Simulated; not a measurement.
# ScOF (P2_1/c):V_O, thermodynamic levels from a 24-atom cell, part 2 of 2

Wanted: the transition levels of a vacancy in ScOF (P2_1/c), from a cell of 24 host atoms with 1 O taken out.

Place-levels on LDA runs: charge-transition levels and formation energies with image-charge correction and potential alignment at the atomic sites; PAW set soft_1.

So far. Step 4 (Levels against the band edges, LDA, k-mesh 1x1x1 Gamma): Under LDA the gap is 4.54 eV, (+1/0) 3.21, (0/−1) 4.61 (outside the gap) (with band filling) eV; the stage before (LDA, at other k-points) gave a gap of 4.54 eV and levels within 0.09 eV of these. Step 5 (Placing the levels, LDA, k-mesh 1x1x1 zone corner): Under LDA the gap is 4.54 eV, (+1/0) 3.38, (0/−1) 4.55 eV; the stage before (LDA, at other k-points) gave a gap of 4.54 eV and levels within 0.17 eV of these.

## Step 6: place-levels, LDA, k-mesh 2x2x2 Gamma

The energy is taken again at a 2×2×2 Γ-centred mesh, on the same structure.

The input, qm1_M1.s2/input.yaml:

```yaml
crystal:
  checkpoint: "../qm1_M1.relax.run"
  host: checkpoint
total_charge: -1
basis:
  ecutwfc: 420
  xc_grid: 2
hamiltonian:
  xc: lda
  pseudopotentials: { kind: paw, paw: { folder: soft_1 }, xc_functional: pbe }
kpoints:
  mp_grid: { grid: [2, 2, 2] }
magnetization:
  spin_polarized: true
  initial_magnetization: 1
  spin_locking: { lock_magnetization: hard }
scf:
  occupations: { method: fermi_dirac, width: 0.01 }
  max_iter: 60
output:
  forces: true
  eigenvalues: true
  charged_corrections:
    epsilon: [[3.35, 0.0, -0.09], [0.0, 4.07, 0.0], [-0.09, 0.0, 3.97]]
    static_epsilon: [[8.55, 0.0, -0.76], [0.0, 13.84, 0.0], [-0.76, 0.0, 12.78]]
    defect_position: [0.393491, 0.594603, 0.860237]
checkpoint:
  write: "../qm1_M1.s2.run"
  compress: false
  write_wavefunctions: false
  write_every: 100000
```

It took 15 s on 4 threads of Intel Xeon Platinum 8175M at 2.50GHz (Skylake/Cascade Lake), shared host; peak memory 1.2 GiB.

The input, levels.s2.yaml:

```yaml
host:
  run: host.s2.run
  levels_from: { run: edges.s2.run }
states: [qm1_M1.s2.run, q0.s2.run, qp1_M1.s2.run]
geometry_from:
  qm1_M1.s2.run: qm1_M1.relax.run
  q0.s2.run: q0.relax.run
  qp1_M1.s2.run: qp1_M1.relax.run
  host.s2.run: host.relax.run
chemical_potentials:
  O:
    energy: -552.363738
    dataset: <sha256 of the dataset>
```

The run is started by

```
$ dft place-levels levels.s2.yaml -- --threads 4 --pin off --max-ram 15073MiB
```

Numbers of over 12 decimals in the logs are rounded to 6 here.

What it wrote:

```text
(+1/0) 3.369 eV above the valence edge, 1.176 eV under the conduction edge
[...]
formation energy of charge +1: +3.452 eV with the Fermi level at the valence edge
formation energy of charge 0: +6.821 eV with the Fermi level at the valence edge
formation energy of charge -1: +11.436 eV with the Fermi level at the valence edge
[...]
[... the lines on each state left out ...]
```

Elapsed: 0.23 s, on 4 threads.

Under LDA the gap is 4.54 eV, (+1/0) 3.37, (0/−1) 4.62 (outside the gap) (with band filling) eV; the stage before (LDA, at other k-points) gave a gap of 4.54 eV and levels within 0.07 eV of these.

## Step 7: place-levels, LDA, k-mesh 2x2x2 shifted

The energy is taken again at a 2×2×2 shifted mesh, on the same structure.

qm1_M1.s3/input.yaml, as its differences from qm1_M1.s2/input.yaml of step 6:

```diff
@@ -11,3 +11,3 @@
 kpoints:
-  mp_grid: { grid: [2, 2, 2] }
+  mp_grid: { grid: [2, 2, 2], shift: [0.5, 0.5, 0.5] }
 magnetization:
@@ -27,3 +27,3 @@
 checkpoint:
-  write: "../qm1_M1.s2.run"
+  write: "../qm1_M1.s3.run"
   compress: false
```

It took 15 s on 4 threads; peak memory 0.97 GiB.

The input, levels.s3.yaml:

```yaml
host:
  run: host.s3.run
  levels_from: { run: edges.s3.run }
states: [qm1_M1.s3.run, q0.s3.run, qp1_M1.s3.run]
geometry_from:
  qm1_M1.s3.run: qm1_M1.relax.run
  q0.s3.run: q0.relax.run
  qp1_M1.s3.run: qp1_M1.relax.run
  host.s3.run: host.relax.run
chemical_potentials:
  O:
    energy: -552.363738
    dataset: <sha256 of the dataset>
```

The run is started by

```
$ dft place-levels levels.s3.yaml -- --threads 4 --pin off --max-ram 15073MiB
```

What it wrote:

```text
(+1/0) 3.370 eV above the valence edge, 1.174 eV under the conduction edge
[...]
formation energy of charge +1: +3.452 eV with the Fermi level at the valence edge
formation energy of charge 0: +6.822 eV with the Fermi level at the valence edge
formation energy of charge -1: +11.442 eV with the Fermi level at the valence edge
[...]
[... the lines on each state left out ...]
```

The job ended after 0.23 s (4 threads).

Under LDA the gap is 4.54 eV, (+1/0) 3.37, (0/−1) 4.62 (outside the gap) (with band filling) eV; the stage before (LDA, at other k-points) gave a gap of 4.54 eV and levels within 0.00 eV of these.

## Step 8: Levels against the band edges, LDA, k-mesh 3x3x3 Gamma

The energy is taken again at a 3×3×3 Γ-centred mesh, on the same structure.

qm1_M1.s4/input.yaml, as its differences from qm1_M1.s3/input.yaml of step 7:

```diff
@@ -11,3 +11,3 @@
 kpoints:
-  mp_grid: { grid: [2, 2, 2], shift: [0.5, 0.5, 0.5] }
+  mp_grid: { grid: [3, 3, 3] }
 magnetization:
@@ -27,3 +27,3 @@
 checkpoint:
-  write: "../qm1_M1.s3.run"
+  write: "../qm1_M1.s4.run"
   compress: false
```

Wall time 55 s (4 threads); peak memory 1.3 GiB; 3.5 min of CPU time.

The input, levels.s4.yaml:

```yaml
host:
  run: host.s4.run
  levels_from: { run: edges.s4.run }
states: [qm1_M1.s4.run, q0.s4.run, qp1_M1.s4.run]
geometry_from:
  qm1_M1.s4.run: qm1_M1.relax.run
  q0.s4.run: q0.relax.run
  qp1_M1.s4.run: qp1_M1.relax.run
  host.s4.run: host.relax.run
chemical_potentials:
  O:
    energy: -552.363738
    dataset: <sha256 of the dataset>
```

The run is started by

```
$ dft place-levels levels.s4.yaml -- --threads 4 --pin off --max-ram 15073MiB
```

What it wrote:

```text
(+1/0) 3.370 eV above the valence edge, 1.174 eV under the conduction edge
[...]
formation energy of charge +1: +3.452 eV with the Fermi level at the valence edge
formation energy of charge 0: +6.822 eV with the Fermi level at the valence edge
formation energy of charge -1: +11.442 eV with the Fermi level at the valence edge
[...]
[... the lines on each state left out ...]
```

Run time: 0.27 s. Hardware: 4 threads.

Under LDA the gap is 4.54 eV, (+1/0) 3.37, (0/−1) 4.62 (outside the gap) (with band filling) eV; the stage before (LDA, at other k-points) gave a gap of 4.54 eV and levels within 0.00 eV of these.

## Step 9: The ladder

Levels between neighbouring charges, in eV above each run's own valence top:

```csv
,gap (eV),(+1/0),(0/−1),CPU time a state at this stage (restarts are quicker than cold starts)
"LDA, (¼, ¼, ¼)",4.54,3.30,4.60,23 s
k-mesh 1x1x1 Gamma,4.54,3.21,4.61,12 s
k-mesh 1x1x1 zone corner,4.54,3.38,4.55,12 s
k-mesh 2x2x2 Gamma,4.54,3.37,4.62,44 s
k-mesh 2x2x2 shifted,4.54,3.37,4.62,45 s
k-mesh 3x3x3 Gamma,4.54,3.37,4.62,2.5 min
```

Cost of the single points in the series (mean over the states), on Intel Xeon Platinum 8175M at 2.50GHz (Skylake/Cascade Lake), shared host:

```csv
setting,threads,wall time,peak memory (GiB),SCF cycles,plane waves
k-mesh 1x1x1 Gamma,4,3.6 s,0.55,13,5067
k-mesh 1x1x1 zone corner,4,3.8 s,0.65,13,5067
k-mesh 2x2x2 Gamma,4,12 s,1.2,13,5067
k-mesh 2x2x2 shifted,4,12 s,0.97,13,5067
k-mesh 3x3x3 Gamma,4,40 s,1.3,14,5067
```

## Step 10: What came out

| Property | Result |
| --- | --- |
| gap of the host | 4.54 eV (LDA) |
| level (plus 1/0) | 3.30 eV above the valence top |
| level (0/minus 1) | 4.60 eV above the valence top, past the conduction bottom |
| lowest of the charges placed, just above the valence top (0.02 eV) | +1 |
| lowest of the charges placed, just below the conduction bottom (0.02 eV) | 0 |
| lowest formation energy at mid-gap of the charges run, elemental references | 5.78 eV |

Of the charges placed (−1, 0 and +1), the lowest changes at 3.30 eV (+1/0) above the valence top, in a gap of 4.54 eV. (0/−1) lies 0.06 eV from a band edge, less than the doubt on such levels. Charges above +1 were not placed, so these runs say nothing of levels that involve them. States placed: +1 at 1 μB; 0 at 0 μB; −1 at 1 μB. Other spin states or structures, where not listed, weren't placed. Against the last setting (k-mesh 3x3x3 Gamma) the levels differ by up to 0.16 eV at k-mesh 1x1x1 Gamma, 0.07 eV at k-mesh 1x1x1 zone corner, 0.00 eV at k-mesh 2x2x2 Gamma, 0.00 eV at k-mesh 2x2x2 shifted; coarse members of the series are not the defect's levels. The program doubts the alignment of potentials for at least one state, a sign that the cell is small. What this leaves open: one k-point off the zone centre stands for the whole zone; the images are only 6.6 Å apart; LDA makes the gap too small and tends to spread out bound carriers; where a gas molecule sets a chemical potential or the host's formation energy, its binding is uncorrected.

[Logs are printed without paths, hosts, clocks, repeated set-up lines and the standing remarks that a program may print on its own settings, such as how far it seeks lower states.]

[Hosts, paths, dates, database ids (printed as entryN), source tags and the programs' standing remarks are cut or masked in the printed files.]

[Where a table of states has a column of steps, it counts the stored structures, which are thinned; the runs took as many ionic steps or more.]

[A defect's name tells the site on which it was built; relaxed atoms can leave that site.]

[For some hosts the program warned that the k-mesh of the response run may be too coarse for force constants and the static dielectric constant; such warnings are not shown here.]
